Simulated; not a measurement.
# Sr_i (8-fold void) (0) in a 54-atom cell of SrCl2 (Fm-3m), part 2 of 2

How does the lattice of SrCl2 (Fm-3m) respond to Sr_i (8-fold void) at charge 0, and which states lie at the filling edge? The model is a cell of 54 host atoms with 1 Sr put in.

Plane-wave PAW DFT, PBEsol; relaxation and single points of a defect supercell.

So far: Starting point; Geometry, PBEsol.

**3. Single point on the relaxed structure**

Level of this step: plane-wave PAW DFT, PBEsol; single point of a neutral defect supercell on the structure relaxed with PBEsol.

The relaxed structure is kept and the sampling changed to a 2×2×2 shifted mesh. This run also reports how far each state near the gap is spread.

The sampling is now a 2×2×2 shifted mesh.

Input file q0.point/input.yaml:

```yaml
crystal:
  checkpoint: "../q0.relax.run"
  host: checkpoint
basis:
  ecutwfc: 420
  xc_grid: 2
hamiltonian:
  xc: pbesol
kpoints:
  mp_grid: { grid: [2, 2, 2], shift: [0.5, 0.5, 0.5] }
scf:
  occupations: { method: fermi_dirac, width: 0.01 }
  max_iter: 60
output:
  forces: true
  eigenvalues: true
  charged_corrections:
    epsilon: 3.02
    static_epsilon: 7.8
    defect_position: [0.25, 0.833333, 0.166667]
  eigenstates: { localisation: true }
  populations: true
  band_densities: [{ bands: [v1, v1] }, { bands: [c1, c1] }]
  write_density: true
  write_potential: true
  volumetric_format: npy
  elf: true
checkpoint:
  read: "../q0.relax.run"
  write: "../q0.point.run"
  compress: false
  write_wavefunctions: false
  write_every: 100000
```

The run is started by

```sh
> dft run input.yaml --threads 4 --pin off --max-ram 14131MiB --backend cpu --events-out ev --progress --plain --runs-dir out
```

Numbers of over 12 decimals in the logs are rounded to 6 here.

Output:

```text
[...]
crystal.checkpoint: the structure is that of <dir>, a `relax` run, at its step 5: its result, under pbesol at a charge of 0 e; 55 atoms read, 0 with a starting moment; crystal.structure_sha256 for this input is
[...]
Crystal: 55 atoms, lattice volume = 1483.219 Å³
Basis set: ecut = 420 eV, 29085 PW (Γ), exchange–correlation on 144×200×200 points (8 copies of the dense FFT grid, shifted against one another)
Bands: 276, of which v1, the nominal top of the filled ones, is band 221 counted from 1 (220 counted from 0)
Symmetry: 1 space group operations
[...]
k-points: 4 of 8 (time reversal used)
[...]
Stability of the state it starts from, as read at its close in the unpolarized treatment: not read negative (Ritz values of 1 − χ₀K, real part plus size of imaginary part, from 0.99 to 1.1, by its mixing steps under no symmetry)
[...]
iter 1 solved again at ethr=3.56e-6 eV; its pass at ethr=3.10e-3 eV (dr2=1.57e-2 eV) is discarded
[...]
SCF iter  24: F=-104674.493031 eV  HF=-104674.493031 eV  |F-HF|=5.21e-8  |Δ(HF+E_count)|=   1.73e-8  Δρ=1.37e-6  dr2=7.90e-8  ethr=2.26e-11  ⟨swp⟩=12.2  Hψ=8279  notcnv=0
SCF 1 converged in 24 iterations: F = -104674.493031 eV  dr2 = 7.90e-8
[...]
SCF converged after 24 iterations
Free energy (F): -104674.493031 eV
[...]
Internal energy: -104674.477212 eV  (E = F + TS)
E sigma→0 (E₀):  -104674.485122 eV
Entropy (-TS):   -0.015819 eV (-0.288 meV/atom)
Fermi energy:    8.564767 eV
[...]
--- Forces (eV/Å), atoms counted from 1 ---
  atom   1  Sr     0.00216002    -0.00503725    -0.00185602
  atom   2  Cl     0.00650180     0.00035985    -0.00860520
  atom   3  Cl    -0.00635905     0.00859612    -0.00587918
  [... 7 atoms left out ...]
  atom  11  Cl     0.02690261    -0.00842054     0.00263627
  [... 8 atoms left out ...]
  atom  20  Cl    -0.01542132    -0.00906465     0.00419957
  atom  21  Cl     0.01319790    -0.00266606     0.00923349
  [... 2 atoms left out ...]
  atom  24  Cl    -0.02701756    -0.00230360     0.00974636
  [... 1 atom left out ...]
  atom  26  Cl     0.00774033     0.00725447    -0.00766680
  [... 20 atoms left out ...]
  atom  47  Cl    -0.01022624    -0.00324589     0.01821227
  atom  48  Cl     0.01051476    -0.01781022     0.00380407
  atom  49  Sr     0.00242672     0.04987456    -0.02263486
  [... 5 atoms left out ...]
  atom  55  Sr    -0.00052687     0.00764276    -0.01172890
  max |Σ_I F_I| component: 4.15e-5 eV/Å
--- Band table (eV) ---
[...]
[... further k-points left out ...]
--- Löwdin populations: 55 sites ---
  site symbol       q [e]
     0     Sr      8.3568
     1     Cl      7.7136
     2     Cl      7.6906
  [... 7 atoms left out ...]
    10     Cl      7.6909
  [... 8 atoms left out ...]
    19     Cl      7.6914
    20     Cl      7.6914
  [... 2 atoms left out ...]
    23     Cl      7.6909
  [... 1 atom left out ...]
    25     Cl      7.6906
  [... 20 atoms left out ...]
    46     Cl      7.6908
    47     Cl      7.6907
    48     Sr      8.3572
  [... 5 atoms left out ...]
    54     Sr      8.3448
  spilling = 0.013037 (of n_electrons = 442.000000)
--- Band densities, each state counted as filled ---
  window                                       electrons  max residual (eV)  cut levels
  bands: [v1, v1]                               2.000000             3.7e-9           0
  bands: [c1, c1]                               2.000000             1.6e-8           0
```

Wall time 3.4 min (4 threads of Arm Neoverse V2, shared host); peak memory 6.7 GiB.

The column dr2 measures how far the density is from self-consistency, as an energy; F and HF (Harris–Foulkes) agree once it is small.

Under PBEsol at a 2×2×2 shifted mesh the largest force component on this structure is 0.06 eV/Å.

From eigenstates.tsv, first k-point; energies on the run's zero. The participation number counts the atoms that a state is spread over, of 55; bands count from 0.

```tsv
spin	band	energy (eV)	occupation	participation	largest share on	share
both	216	3.277	2.00	28.4	Cl27	0.06
both	217	3.335	2.00	20.9	Cl5	0.09
both	218	3.414	2.00	34.8	Cl5	0.05
both	219	3.430	2.00	35.9	Cl27	0.04
both	220	8.570	0.73	12.9	Sr55	0.23
both	221	8.577	0.47	12.7	Sr55	0.23
both	222	9.013	0.00	54.3	Cl30	0.02
both	223	9.271	0.00	45.8	Sr4	0.04
both	224	9.280	0.00	46.6	Sr16	0.04
both	225	9.327	0.00	42.6	Sr22	0.04
both	226	9.385	0.00	47.0	Sr4	0.04
```

Valence electrons by atom (Löwdin), nearest atoms first, with the excess over far atoms of the same element, which can also hold differences between inequivalent host sites (the log counts sites from 0):

```tsv
atom	distance from the centre (Å)	electrons	excess
Sr55	0.01	8.345	-0.015
Cl24	2.93	7.691	-0.021
Cl20	2.93	7.691	-0.021
Cl47	2.93	7.691	-0.021
Cl11	2.93	7.691	-0.021
Cl3	2.93	7.691	-0.021
Cl48	2.93	7.691	-0.021
Cl21	2.94	7.691	-0.021
```

Electrostatic potential energy in the ac plane at fractional y = 0.833, through the centre, with atoms of Sr within 0.45 Å of it. With pseudopotentials it is smooth inside the atoms' cores, unlike the true potential.

Values in eV, 13 rows by 16 columns, each cell a mean:
```
 9 10 10 10 10  8  4  6  9 10 10 10 10  8  4  6
 9 10 10 10 10 10  9  8  9 10 10 10 10 10  8  7
 9  9 10 10 10 10 10  9  9  9 10 10 10 10 10  9
 7  4  7  9 10 10 10  9  7  4  7  9 10 10 10  9
 9  9  9  9 10  8  6  8  9  9  8  9 10  8  5  8
 9 10 10 10 10  9  7  6  9 10 10 10 10  9  7  6
 9 10 10 10 10 10 10 10  9 10 10 10 10 10 10 10
 7  5  8 10 10 10 10  9  7  5  8 10 10 10 10  9
 9  6  6  9  9  8  8  9  9  7  7  9 10  8  8  9
 8  6  3  3  5  7  4  5  9 10 10 10 10  9  5  5
 9  6 -1 -2 -2  0  6  8  9 10 10 10 10 10 10  9
 7  6  5  1 -1 -2  3  7  7  7  9 10 10 10 10  9
 8  5  6  8  8  6  7  9  7  5  7  9 10  9  9  9
```
Columns run along a (9.8 Å; values clipped at the 3rd and 97th percentile), rows up along c (14.7 Å). Atoms in or near the plane, at fractional coordinates: Sr at (0.25, 0.17).

Valence density in the ac plane at fractional y = 0.833, through the centre, with atoms of Sr within 0.45 Å of it. It is the smooth field of the valence electrons, not physical close to the nuclei.

Ten steps, logarithmic in the rise over the least value, from '0' (0.0 e/Å³) to '9' (2.5 e/Å³), each cell a mean:
```
322333234566543233322345654
431111113466653211111235666
432100001234543210000013455
321100000012232210000001233
333210000001233321000000123
555431000001345553210000123
566653211211245665422122123
345554323443334555432344433
323333224566543233322346664
431111113466653211111235666
431000001234543210000013455
321000000012333210000001123
332210000001233321000000123
555431000001345554210000123
566653211111245665421111123
345654333443333555432334433
333443334566532233322345665
533445433566653211111235666
443579986445553210000013455
333589999743333210000001223
343358999853334321000000123
565544678753455653210000123
466654334433346665421111123
345554334444334555432334432
```
Columns run along a (9.8 Å), rows up along c (14.7 Å). Atoms in or near the plane, at fractional coordinates: Sr at (0.25, 0.17).

ELF in the ac plane at fractional y = 0.833, through the centre, with atoms of Sr within 0.45 Å of it. It is the smooth field of the valence electrons, not physical close to the nuclei.

Ten even steps from '_' (0.00) to '@' (0.84), each cell a mean:
```
::__::==++--__..==%%@@@@##==....--++==..__::##@@@@@@**
##--____________::**@@@@@@%%++..__________..++%%@@@@@@
##++::____________::++**####++--____________::==**##%%
....__________________........__________________....::
--::::..______________....::--::::..______________..::
%%%%%%##==..__________..==##%%%%##++::____________::**
##@@@@@@##--____..::..__..++%%@@@@%%++::__..::..____--
::**%%@@%%==....--****==....--##@@@@**::__::++##**--..
::..::==++--__..==%%@@@@##==....==++==::__::##@@@@@@**
##--____..______--##@@@@@@%%++..____..____..++%%@@@@@@
**==..____________--++######++--____________..==**####
....__________________........____________________....
--::::..______________..::::--::::..______________..::
%%%%%%##==..__________..==##%%%%%%++--____________::**
##@@@@@@##--____......__::++%%@@@@%%**::____....____--
::**%%@@%%==....--****==....--##%%%%**::__..++**++--..
::..::----::....==%%@@@@##==....--====..__::**@@@@%%**
**::__..::::....::**@@@@@@%%++..__________..++%%@@@@@@
**::__==%%@@@@##--..==**####++--____________..==**####
....__--@@%%--++%%**..........____________________....
----::..--%%##++%%@@==__..::--::....______________..::
%%%%%%**--::==##%%##--__::**%%%%##++::____________::**
##@@@@@@##--____....____..++%%@@@@%%++..____....____--
::++%%@@%%==....--++++==....==##@@%%**::__::++**++--..
```
Columns run along a (9.8 Å), rows up along c (14.7 Å). Atoms in or near the plane, at fractional coordinates: Sr at (0.25, 0.17).

**4. A variation**

The first relaxation is repeated from another random start, with a change in its input.

Input file q0.try0/input.yaml:

```yaml
crystal:
  lattice:
    - [0.0, 6.90765922, 6.90765922]
    - [10.36148883, 0.0, 10.36148883]
    - [10.36148883, 10.36148883, 0.0]
  atoms:
    - { symbol: Sr, position: [0.0, 0.0, 0.0] }
    - { symbol: Cl, position: [0.375, 0.25, 0.25] }
    - { symbol: Cl, position: [0.125, 0.08333333, 0.08333333] }
    - { symbol: Sr, position: [0.0, 0.0, 0.33333333] }
[... 6 atom lines left out ...]
    - { symbol: Cl, position: [0.375, 0.58333333, 0.25] }
[... 8 atom lines left out ...]
    - { symbol: Cl, position: [0.375, 0.91666667, 0.25] }
    - { symbol: Cl, position: [0.125, 0.75, 0.08333333] }
    - { symbol: Sr, position: [0.0, 0.66666667, 0.33333333] }
[... 1 atom line left out ...]
    - { symbol: Cl, position: [0.125, 0.75, 0.41666667] }
[... 1 atom line left out ...]
    - { symbol: Cl, position: [0.375, 0.91666667, 0.91666667] }
[... 20 atom lines left out ...]
    - { symbol: Cl, position: [0.875, 0.91666667, 0.25] }
    - { symbol: Cl, position: [0.625, 0.75, 0.08333333] }
    - { symbol: Sr, position: [0.5, 0.66666667, 0.33333333] }
[... 5 atom lines left out ...]
    - { symbol: Sr, position: [0.25, 0.833333, 0.166667] }
  host:
    repeats: [2, 3, 3]
    atoms:
      - { symbol: Sr, position: [0.0, 0.0, 0.0] }
      - { symbol: Cl, position: [0.75, 0.75, 0.75] }
      - { symbol: Cl, position: [0.25, 0.25, 0.25] }
basis:
  ecutwfc: 420
  xc_grid: 2
hamiltonian:
  xc: pbesol
kpoints:
  mp_grid: { grid: [1, 1, 1], shift: [0.25, 0.25, 0.25] }
scf:
  occupations: { method: fixed }
  max_iter: 60
output:
  forces: true
  charged_corrections:
    epsilon: 3.02
    static_epsilon: 7.8
    defect_position: [0.25, 0.833333, 0.166667]
relax:
  f_tol: 0.02
  max_steps: 40
  random_displacement: { amplitude: 0.1, seed: 2076 }
```

Output:

```text
[...]
Crystal: 55 atoms, lattice volume = 1483.219 Å³
Basis set: ecut = 420 eV, 29085 PW (Γ), exchange–correlation on 144×200×200 points (8 copies of the dense FFT grid, shifted against one another)
Bands: 276, of which v1, the nominal top of the filled ones, is band 221 counted from 1 (220 counted from 0)
Symmetry: 1 space group operations
k-points: 1
[...]
SCF iter   1: F=—  HF=-104674.071274 eV  |F-HF|=—  |Δ(HF+E_count)|=         —  Δρ=8.37e-3  dr2=4.48e0  ethr=1.77e-3  ⟨swp⟩=7.0  Hψ=1149  notcnv=0  defer=52
[...]
SCF iter  13: F=-104673.028260 eV  HF=-104673.028260 eV  |F-HF|=2.80e-7  |Δ(HF+E_count)|=   7.32e-7  Δρ=5.18e-6  dr2=8.38e-7  ethr=2.26e-9  ⟨swp⟩=5.0  Hψ=840  notcnv=0
SCF 1 converged in 13 iterations: F = -104673.028260 eV  dr2 = 8.38e-7
[...]
relax step   1: F+E_penalty+E_count = -104673.02825951 eV  Δ(F+E_penalty+E_count) = +0.000e0 eV  max|allowed force component| = 1.124e0 eV/Å  Δτ_max = 0.0000 Å  (13 SCF iters, dr2 threshold 1.00e-5 eV, accepted)
[...]
relax step   2: F+E_penalty+E_count = -104674.22246753 eV  Δ(F+E_penalty+E_count) = -1.194e0 eV  max|allowed force component| = 2.308e-1 eV/Å  Δτ_max = 0.1949 Å  (17 SCF iters, dr2 threshold 7.90e-5 eV, accepted)
[...]
relax step   4: F+E_penalty+E_count = -104674.41269218 eV  Δ(F+E_penalty+E_count) = -2.316e-3 eV  max|allowed force component| = 1.710e-2 eV/Å  Δτ_max = 0.0148 Å  (15 SCF iters, accepted)
NSCF: frozen V_eff on 1 k-points
[...]
SCF converged after 15 iterations
Free energy (F): -104674.412692 eV
[...]
Internal energy: -104674.412692 eV  (E = F + TS)
E sigma→0 (E₀):  -104674.412692 eV
Fermi energy:    8.612802 eV
[...]
--- Forces (eV/Å), atoms counted from 1 ---
  atom   1  Sr     0.00014301     0.00502374    -0.00624807
  atom   2  Cl     0.00179569    -0.00034246     0.00045853
  atom   3  Cl     0.00215375    -0.00019008     0.00039943
  [... 7 atoms left out ...]
  atom  11  Cl    -0.00159781     0.00040368    -0.00086494
  [... 8 atoms left out ...]
  atom  20  Cl     0.00277553    -0.00363069    -0.00142353
  atom  21  Cl    -0.00249577     0.00226323     0.00251487
  [... 2 atoms left out ...]
  atom  24  Cl    -0.00091973    -0.00246686    -0.00069232
  [... 1 atom left out ...]
  atom  26  Cl     0.00102027     0.00170066    -0.00128203
  [... 20 atoms left out ...]
  atom  47  Cl     0.00008158     0.00073798     0.00147732
  atom  48  Cl    -0.00043389    -0.00146617    -0.00227278
  atom  49  Sr     0.00401189    -0.00334288     0.00489509
  [... 5 atoms left out ...]
  atom  55  Sr     0.00154968    -0.00234618     0.00154517
  max |Σ_I F_I| component: 4.48e-6 eV/Å
--- Band table (eV) ---
[...]
--- Relaxed structure (4 steps of the walk, 4 accepted, 0 SCFs on fresh bases) ---
  F+E_penalty+E_count = -104674.41269218 eV   max|allowed force component| = 1.710e-2 eV/Å
  atoms:
    - { symbol: Sr, position: [-0.009209, 0.006682, -0.006400] }
    - { symbol: Cl, position: [0.376339, 0.249227, 0.250147] }
    - { symbol: Cl, position: [0.128032, 0.077295, 0.086273] }
    [... 7 atoms left out ...]
    - { symbol: Cl, position: [0.373487, 0.587053, 0.249633] }
    [... 8 atoms left out ...]
    - { symbol: Cl, position: [0.373551, 0.913990, 0.249220] }
    - { symbol: Cl, position: [0.128235, 0.750690, 0.085913] }
    [... 2 atoms left out ...]
    - { symbol: Cl, position: [0.128376, 0.750296, 0.412862] }
    [... 1 atom left out ...]
    - { symbol: Cl, position: [0.373740, 0.913599, 0.922548] }
    [... 20 atoms left out ...]
    - { symbol: Cl, position: [0.883306, 0.914342, 0.249300] }
    - { symbol: Cl, position: [0.618482, 0.750631, 0.085548] }
    - { symbol: Sr, position: [0.512457, 0.657227, 0.342394] }
    [... 5 atoms left out ...]
    - { symbol: Sr, position: [0.250899, 0.831691, 0.168204] }
```

It took 95 s on 4 threads; peak memory 2.3 GiB; 6.1 min of CPU time.

The change under test: another random start. Keys that steer the run, such as step limits, occupations and the start, can differ too, as the input shows.

The steps of the relaxation:

```tsv
step	energy less that of the first step (eV)	largest force component (eV/Å)
1	0.0000	1.1245
2	-1.1942	0.2308
3	-1.3821	0.0344
4	-1.3844	0.0171
```

The atoms that moved most (Å, from the sites as typed, ahead of the random displacement, the mean shift of all atoms taken out):

```tsv
atom	dx	dy	dz	length
Sr4	0.170	-0.002	-0.001	0.170
Sr46	-0.169	0.002	0.000	0.169
Sr49	-0.003	0.166	-0.009	0.166
Sr22	0.002	0.010	-0.165	0.166
Sr1	0.004	-0.144	0.009	0.144
Sr28	-0.004	-0.009	0.143	0.144
Cl3	-0.031	0.037	-0.039	0.062
Cl26	0.030	0.038	-0.037	0.061
```

With the change (another random start) the relaxation ends 0.000 eV above the first, level with it.

From the caveats of place-levels on the PBEsol run of this state at a 2×2×2 shifted mesh, each cut to its opening words:

- charge 0: its alignment with the host at atomic sites is doubtful: the mean over the far sites moves by -0.0940 eV from their farther parts to their nearer, more than [...]

The relaxation ends 25 meV an atom lower than the displaced start, with a largest force component of 0.017 eV/Å.

**5. What came out**

```
charge                                                                 : 0
total moment                                                           : none, the run has no spin polarisation
energy over the lowest state of this charge, uncorrected               : 0.21 eV
energy gained in the first finished relaxation of this state as set up : 0.81 eV, from the start as set up
largest displacement from the places given at the start                : 0.17 Å
neighbours of Sr55                                                     : Cl 2.93, Cl 2.93, Cl 2.93, Cl 2.93, Cl 2.93, Cl 2.93, Cl 2.94, Cl 2.94 Å
states at the filling edge                                             : filled in part
```

At charge 0 the cell relaxes by 0.81 eV from its start (a figure that depends in part on that start) in its first finished relaxation; after the last one (PBEsol) atoms stand up to 0.17 Å from the places given at the start. place-levels (PBEsol) holds charge 0 at 2 μB (lowest) and 0 μB (0.21 eV over the lowest), and puts (+1/0) at 4.63 eV and (0/−1) at 5.33 eV (with band filling) above the valence top, with a gap of 5.25 eV. Another run of this charge, with another spin or start, lies 0.21 eV lower under PBEsol at a 2×2×2 shifted mesh, so this is not the ground state. The energy fell by 0.814 eV from the randomly displaced start; against the sites as typed, Sr4 ends farthest off, by 0.17 Å, once the mean shift is taken out. Under PBEsol at a 2×2×2 shifted mesh, some levels at the filling edge are filled in part, under a smearing of 0.01 eV. With the change (another random start) the relaxation ends 0.000 eV above the first, level with it. Keep in mind: PBEsol makes the gap too small and tends to spread out bound carriers.

[Logs are printed without paths, hosts, clocks, repeated set-up lines and the standing remarks that a program may print on its own settings, such as how far it seeks lower states.]

[Hosts, paths, dates, database ids (printed as entryN), source tags and the programs' standing remarks are cut or masked in the printed files.]

[A defect's name tells the site on which it was built; relaxed atoms can leave that site.]

[For some hosts the program warned that the k-mesh of the response run may be too coarse for force constants and the static dielectric constant; such warnings are not shown here.]
